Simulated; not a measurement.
# P_Zn in ZnP2O6 (C2/c), charge 0, part 2 of 2

Wanted: the geometry of P_Zn at charge 0 in ZnP2O6 (C2/c), and the states that it brings. We take a cell of 72 host atoms with 1 Zn taken out and 1 P put in.

Plane-wave PAW DFT, PBEsol and LDA; relaxation and single points of a defect supercell.

So far: Set-up; Relaxing the atoms, PBEsol.

## 2. Relaxing the atoms, PBEsol (continued)

Level of this step: plane-wave PAW DFT, PBEsol; relaxation of all atoms of a defect supercell.

Relaxation path:

```tsv
step	energy less that of the first step (eV)	largest force component (eV/Å)
1	0.0000	5.2275
2	-1.8897	3.1838
3	-3.3973	0.8003
4	-3.7787	0.6690
5	-3.9655	0.8813
6	-4.0865	0.4382
7	-3.8660	0.7493
8	-4.1946	0.4218
9	-4.1904	0.6466
10	-4.2172	0.1610
11	-4.2249	0.0982
12	-4.2268	0.0843
13	-4.2171	0.2107
14	-4.2283	0.0218
15	-4.2273	0.0703
16	-4.2287	0.0141
```

Relaxation steps 7, 9, 13, 15 were tried and not accepted.

The atoms that moved most (Å, from the sites as typed, ahead of the random displacement, the mean shift of all atoms taken out):

```tsv
atom	dx	dy	dz	length
P3	-0.180	0.521	-0.457	0.716
O28	0.534	-0.117	0.047	0.549
O44	0.160	0.184	0.031	0.246
P24	-0.226	-0.015	-0.020	0.228
P12	0.217	-0.037	-0.019	0.221
O68	-0.196	0.087	0.029	0.217
O31	-0.151	-0.022	-0.153	0.216
O60	0.099	-0.179	-0.018	0.205
```

The largest force component ends at 0.0141 eV/Å, within the tolerance of 0.02 eV/Å. The energy fell by 4.23 eV, counted from the randomly displaced start.

Neighbours of P3 at the end:

```tsv
atom	distance (Å)
O68	1.758
O31	1.775
O28	2.361
O71	2.709
O43	2.725
O45	2.787
P24	2.935
P15	2.964
```

## 3. Single point on the relaxed structure

The relaxed structure is kept and the sampling changed to a 2×2×2 shifted mesh. This run also reports how far each state near the gap is spread, and the spin density at the nuclei.

The sampling is now a 2×2×2 shifted mesh.

Contents of q0_M1.point/input.yaml:

```yaml
crystal:
  checkpoint: "../q0_M1.relax.run"
  host: checkpoint
basis:
  ecutwfc: 420
  xc_grid: 2
hamiltonian:
  xc: pbesol
kpoints:
  mp_grid: { grid: [2, 2, 2], shift: [0.5, 0.5, 0.5] }
magnetization:
  spin_polarized: true
  initial_magnetization: 1
  spin_locking: { lock_magnetization: hard }
scf:
  occupations: { method: fermi_dirac, width: 0.01 }
  max_iter: 80
output:
  forces: true
  eigenvalues: true
  charged_corrections:
    epsilon: [2.92, 3.0, 2.95]
    static_epsilon: [[6.07, 0.0, -0.33], [0.0, 7.97, 0.0], [-0.33, 0.0, 7.91]]
    defect_position: [0.684134, 0.565866, 0.434134]
  eigenstates: { localisation: true }
  populations: true
  efg: {}
checkpoint:
  read: "../q0_M1.relax.run"
  write: "../q0_M1.point.run"
  compress: false
  write_wavefunctions: false
  write_every: 100000
```

On the command line:

```sh
$ dft run input.yaml --threads 4 --pin off --max-ram 7536MiB --backend cpu --events-out ev --progress --plain --runs-dir out
```

Numbers of over 12 decimals in the logs are rounded to 6 here.

What it wrote:

```text
[...]
crystal.checkpoint: the structure is that of <dir>, a `relax` run, at its step 16: its result, under pbesol at a charge of 0 e; 72 atoms read, 0 with a starting moment; crystal.structure_sha256 for this input is
[...]
Crystal: 72 atoms, lattice volume = 823.122 Å³
Basis set: ecut = 420 eV, 16069 PW (Γ), exchange–correlation on 144×128×180 points (8 copies of the dense FFT grid, shifted against one another)
Bands: 301, of which v1, the nominal top of the filled ones, is band 229 counted from 1 (228 counted from 0)
Symmetry: 1 space group operations
[...]
k-points: 4 of 8 (time reversal used)
[...]
Stability of the state it starts from, as read at its close in the collinear treatment: not read negative (Ritz values of 1 − χ₀K, real part plus size of imaginary part, from 1.0 to 1.1, by its mixing steps under no symmetry); [...]
Starting moments: Σ|m| = 1 μB on 72 of 72 sites; this step starts from the density that it was given
[...]
iter 1 solved again at ethr=3.53e-7 eV; its pass at ethr=3.10e-3 eV (dr2=1.61e-3 eV) is discarded
[...]
SCF iter   6: F=-62490.515709 eV  HF=-62490.515709 eV  |F-HF|=2.45e-9  |Δ(HF+E_count)|=   1.49e-8  Δρ=5.93e-7 (↑5.93e-7 ↓5.88e-7)  dr2=1.10e-8  dr2_m=1.16e-10  M=1.000 μB ∫|m|=1.057 μB  ethr=2.12e-11  ⟨swp⟩=4.1  Hψ=6023  notcnv=0
SCF 1 converged in 6 iterations: F = -62490.515709 eV  dr2 = 1.10e-8
[...]
SCF converged after 6 iterations
[...]
Magnetization: 1.0000 μB (229.0000 up, 228.0000 down)
Absolute magnetization: 1.0601 μB (∫|ρ↑−ρ↓|, with the PAW one-centre terms)
[...]
Per-site moments (μB) at R_I (Å): [(0.000113893, 0.801426), (6.223127166402488e-6, 0.823052), (0.209586, 0.725371), [... 69 left out ...]
Free energy (F): -62490.515709 eV
[...]
Internal energy: -62490.515709 eV  (E = F + TS)
E sigma→0 (E₀):  -62490.515709 eV
Fermi energy:    7.809747 (↑ 8.376008, ↓ 6.805119) eV
[...]
--- Forces (eV/Å), atoms counted from 1 ---
  atom   1  Zn     0.00093906     0.00286469     0.00019906
  atom   2  Zn    -0.00131517    -0.00271076     0.00231219
  atom   3  P      0.00068297     0.00033782     0.00971675
  [... 3 atoms left out ...]
  atom   7  Zn     0.00107849     0.00277433     0.00017905
  [... 11 atoms left out ...]
  atom  19  P     -0.00951651    -0.00628434    -0.00919230
  [... 4 atoms left out ...]
  atom  24  P     -0.00101076    -0.00169142    -0.00270168
  [... 3 atoms left out ...]
  atom  28  O      0.01137926     0.00291685     0.00165178
  [... 2 atoms left out ...]
  atom  31  O     -0.00562812    -0.00164986    -0.00543889
  [... 11 atoms left out ...]
  atom  43  O      0.00762062     0.01209907     0.00740813
  [... 1 atom left out ...]
  atom  45  O      0.00777754     0.00053436     0.00756863
  [... 22 atoms left out ...]
  atom  68  O      0.00227859    -0.01294454    -0.01451910
  [... 2 atoms left out ...]
  atom  71  O      0.00438211    -0.00195915    -0.00125530
  [... 1 atom left out ...]
  max |Σ_I F_I| component: 1.36e-5 eV/Å
--- PAW observables at the nuclei: V_zz in 10²¹ V/m², potentials from the cell's mean, atoms counted from 1 ---
  [... 4 lines on atoms farther from the defect left out ...]
  atom   3  P  V_zz =   -18.574791   η = 0.4560   by run symmetry: allowed
            electrostatic potential = -1491.438777 V   contact ρ = 15985.386744 e/Å³   contact ρ_s (e/Å³): all electrons +0.044909, valence -0.053178
  [... 6 lines on atoms farther from the defect left out ...]
  atom   7  Zn V_zz =    +2.908089   η = 0.5425   by run symmetry: allowed
[...]
atom  19  P  V_zz =    -7.703043   η = 0.2436   by run symmetry: allowed
[...]
atom  24  P  V_zz =    -5.166824   η = 0.0626   by run symmetry: allowed
[...]
atom  28  O  V_zz =    +7.908653   η = 0.0751   by run symmetry: allowed
[...]
atom  31  O  V_zz =   +11.334370   η = 0.3929   by run symmetry: allowed
[...]
atom  43  O  V_zz =    +8.648216   η = 0.3776   by run symmetry: allowed
[...]
atom  45  O  V_zz =    +9.236626   η = 0.4209   by run symmetry: allowed
[...]
atom  68  O  V_zz =   +10.854859   η = 0.7509   by run symmetry: allowed
[...]
atom  71  O  V_zz =    +8.667117   η = 0.4023   by run symmetry: allowed
[...]
--- Band table (eV; the first three rows and the last of 8) ---
[...]
[... further k-points left out ...]
--- Löwdin populations: 72 sites ---
  site symbol       q [e]    m [muB]
     0     Zn     10.4782     0.0002
     1     Zn     10.4802     0.0000
     2      P      4.1364     0.8264
  [... 3 atoms left out ...]
     6     Zn     10.4761    -0.0001
  [... 11 atoms left out ...]
    18      P      2.8393     0.0019
  [... 4 atoms left out ...]
    23      P      2.8155     0.0048
  [... 3 atoms left out ...]
    27      O      6.7725     0.0192
  [... 2 atoms left out ...]
    30      O      6.6773     0.0200
  [... 11 atoms left out ...]
    42      O      6.8419     0.0182
  [... 1 atom left out ...]
    44      O      6.8525     0.0080
  [... 22 atoms left out ...]
    67      O      6.6886     0.0325
  [... 2 atoms left out ...]
    70      O      6.8435     0.0176
  [... 1 atom left out ...]
  spilling = 0.015545 (of n_electrons = 457.000000)
```

The job ended after 3.3 min (4 threads of Arm Neoverse V1, shared host; peak memory 5 GiB; 12 min of CPU time).

In the SCF lines HF is the Harris–Foulkes energy and dr2 the Hartree energy of the density residual, in eV; the loop may stop once dr2 is under the threshold and the program's other checks hold. Hψ counts applications of the Hamiltonian.

Under PBEsol at a 2×2×2 shifted mesh the largest force component on this structure is 0.02 eV/Å.

From eigenstates.tsv, first k-point; energies on the run's zero. The participation number counts the atoms that a state is spread over, of 72; bands count from 0.

```tsv
spin	band	energy (eV)	occupation	participation	largest share on	share
down	222	4.223	1.00	35.7	O32	0.05
down	223	4.263	1.00	31.5	O48	0.07
down	224	4.298	1.00	22.9	O35	0.11
down	225	4.379	1.00	20.2	O28	0.14
down	226	4.416	1.00	19.1	O71	0.12
down	227	5.141	1.00	5.9	O28	0.30
down	228	8.472	0.00	2.4	P3	0.63
down	229	9.618	0.00	61.6	P3	0.04
down	230	10.140	0.00	4.8	P3	0.44
down	231	10.658	0.00	44.1	P3	0.08
down	232	10.811	0.00	28.4	P24	0.09
up	223	4.256	1.00	31.1	O48	0.07
up	224	4.294	1.00	23.7	O35	0.10
up	225	4.370	1.00	20.6	O28	0.13
up	226	4.406	1.00	19.4	O71	0.12
up	227	4.879	1.00	6.6	O28	0.31
up	228	7.156	1.00	2.5	P3	0.62
up	229	9.585	0.00	47.3	P3	0.09
up	230	9.931	0.00	5.2	P3	0.42
up	231	10.523	0.00	13.9	P3	0.23
up	232	10.784	0.00	24.8	P24	0.10
up	233	10.879	0.00	30.2	P15	0.08
```

Under PBEsol at the first k-point of a 2×2×2 shifted mesh, the highest filled state is spin up, spread over 3 of 72 atoms, and the lowest empty one, 1.32 eV above it, is spin down, spread over 2 of 72 atoms.

Löwdin populations of the atoms near the centre, and their excess over far atoms of the same element, which can also hold differences between inequivalent host sites (the log counts sites from 0):

```tsv
atom	distance from the centre (Å)	electrons	excess
P3	0.71	4.136	1.303
O68	2.06	6.689	-0.152
O31	2.10	6.677	-0.164
O71	2.11	6.843	0.003
O43	2.29	6.842	0.001
O45	2.31	6.853	0.012
O28	2.38	6.773	-0.068
Zn7	3.09	10.476	-0.002
```

The largest moments in the atoms' spheres: P3 0.21, O68 0.03, O31 0.02, O43 0.01, O28 0.01, O71 0.01 μB.

Isotropic hyperfine couplings from the contact spin densities (Fermi contact term with core polarisation, no dipolar part), the largest:

```tsv
atom	isotope	distance from the centre (Å)	contact spin density (e/Å³)	A (MHz)
P15	31P	3.44	0.371	99.5
O43	17O	2.29	0.322	-29.0
O71	17O	2.11	0.294	-26.4
P11	31P	3.42	0.0511	13.7
P3	31P	0.71	0.0449	12.1
P19	31P	3.13	0.0436	11.7
O45	17O	2.31	0.122	-11.0
P12	31P	3.45	-0.0216	-5.8
P24	31P	3.29	-0.0211	-5.7
P13	31P	3.34	0.0166	4.5
```

## 4. Single point on the relaxed structure, LDA

LDA on the same structure is run to see how far the result rests on the functional, though not on the errors that semilocal functionals share; the sampling changes too, to one point at (¼, ¼, ¼), so differences hold both changes.

The sampling is now one point at (¼, ¼, ¼).

Contents of q0_M1.lda/input.yaml:

```yaml
crystal:
  checkpoint: "../q0_M1.relax.run"
  host: checkpoint
basis:
  ecutwfc: 420
  xc_grid: 2
hamiltonian:
  xc: lda
kpoints:
  mp_grid: { grid: [1, 1, 1], shift: [0.25, 0.25, 0.25] }
magnetization:
  spin_polarized: true
  initial_magnetization: 1
  spin_locking: { lock_magnetization: hard }
scf:
  occupations: { method: fermi_dirac, width: 0.01 }
  max_iter: 80
output:
  forces: true
  eigenvalues: true
  charged_corrections:
    epsilon: [2.92, 3.0, 2.95]
    static_epsilon: [[6.07, 0.0, -0.33], [0.0, 7.97, 0.0], [-0.33, 0.0, 7.91]]
    defect_position: [0.684134, 0.565866, 0.434134]
checkpoint:
  write: "../q0_M1.lda.run"
  compress: false
  write_wavefunctions: false
  write_every: 100000
```

What it wrote:

```text
[...]
Crystal: 72 atoms, lattice volume = 823.122 Å³
Basis set: ecut = 420 eV, 16069 PW (Γ), exchange–correlation on 144×128×180 points (8 copies of the dense FFT grid, shifted against one another)
Bands: 301, of which v1, the nominal top of the filled ones, is band 229 counted from 1 (228 counted from 0)
Symmetry: 1 space group operations
[...]
k-points: 1
[...]
Starting moments: Σ|m| = 1 μB on 1 of 72 sites
[...]
SCF iter   1: F=—  HF=-61784.355133 eV  |F-HF|=—  |Δ(HF+E_count)|=         —  Δρ=6.28e-2 (↑6.28e-2 ↓6.23e-2)  dr2=1.22e2  dr2_m=9.43e-2  M=1.000 μB ∫|m|=1.049 μB  β_m=0.30  ethr=3.10e-3  ⟨swp⟩=6.0  Hψ=2717  notcnv=0  defer=110
[...]
--- Forces (eV/Å), atoms counted from 1 ---
  atom   1  Zn    -0.00720780    -0.00874543    -0.00073178
  atom   2  Zn     0.00607151    -0.00954591     0.00353040
  atom   3  P     -0.09194888    -0.07557365    -0.01512587
  [... 3 atoms left out ...]
  atom   7  Zn     0.00671712     0.02011983    -0.00897975
  [... 11 atoms left out ...]
  atom  19  P      0.01497558     0.06151155     0.01671436
  [... 4 atoms left out ...]
  atom  24  P     -0.01816774     0.03867430    -0.04617149
  [... 3 atoms left out ...]
  atom  28  O      0.05563833     0.40451107     0.06264388
  [... 2 atoms left out ...]
  atom  31  O      0.02158418     0.30220427    -0.14212659
  [... 11 atoms left out ...]
  atom  43  O     -0.35697510    -0.00371235     0.05067544
  [... 1 atom left out ...]
  atom  45  O      0.36245690    -0.00653136    -0.05886054
  [... 22 atoms left out ...]
  atom  68  O     -0.32888625     0.03870642     0.00855991
  [... 2 atoms left out ...]
  atom  71  O      0.32395521    -0.13789356     0.13053691
  [... 1 atom left out ...]
  max |Σ_I F_I| component: 1.82e-5 eV/Å
--- Band table (eV) ---
[...]
[key lines of the parts left out:]
SCF converged after 13 iterations
Magnetization: 1.0000 μB (229.0000 up, 228.0000 down)
Free energy (F): -61742.242669 eV
Fermi energy:    7.555802 (↑ 8.174331, ↓ 6.465426) eV
```

Run time: 55 s. Hardware: 4 threads; peak memory 2.6 GiB.

Under LDA at one point at (¼, ¼, ¼) the largest force component on this structure is 0.40 eV/Å, so it isn't at rest in these settings. Filled and empty levels lie 1.00 eV apart, against 1.32 eV under PBEsol at the same k-points.

The largest moments in the atoms' spheres: P3 0.21, O68 0.03, O31 0.02, O28 0.02, O43 0.02, O71 0.01 μB.

## 5. Summary of results

* charge: 0
* total moment: 1.00 μB, locked in the input
* energy gained in the first finished relaxation of this state as set up: 4.23 eV, from the randomly displaced start
* largest displacement from the ideal sites (PBEsol): 0.72 Å
* neighbours of P3 (PBEsol): O 1.76, O 1.78, O 2.36, O 2.71, O 2.72, O 2.79 Å
* move of P3 off its site: 0.72 Å
* highest filled state at the first k-point: spin up, spread over 3 of 72 atoms
* lowest empty state at the first k-point: 1.32 eV above it, spin down, spread over 2 of 72 atoms
* largest contact hyperfine coupling: 100 MHz (31P, P15)

What this shows: At charge 0 the cell relaxes by 4.23 eV from its start (a figure that depends in part on that start) in its first finished relaxation; after the last one (PBEsol) atoms stand up to 0.72 Å from the ideal sites; at the first k-point the highest filled state is spread over 3 of 72 atoms and the lowest empty one lies 1.32 eV above it. The energy fell by 4.229 eV from the randomly displaced start; against the sites as typed, P3 ends farthest off, by 0.72 Å, once the mean shift is taken out. P3 ends 0.71 Å from where it was put, so the defect's name tells the start alone. Limits: PBEsol makes the gap too small and tends to spread out bound carriers.

[Logs are printed without paths, hosts, clocks, repeated set-up lines and the standing remarks that a program may print on its own settings, such as how far it seeks lower states.]

[Hosts, paths, dates, database ids (printed as entryN), source tags and the programs' standing remarks are cut or masked in the printed files.]

[A defect's name tells the site on which it was built; relaxed atoms can leave that site.]

[For some hosts the program warned that the k-mesh of the response run may be too coarse for force constants and the static dielectric constant; such warnings are not shown here.]
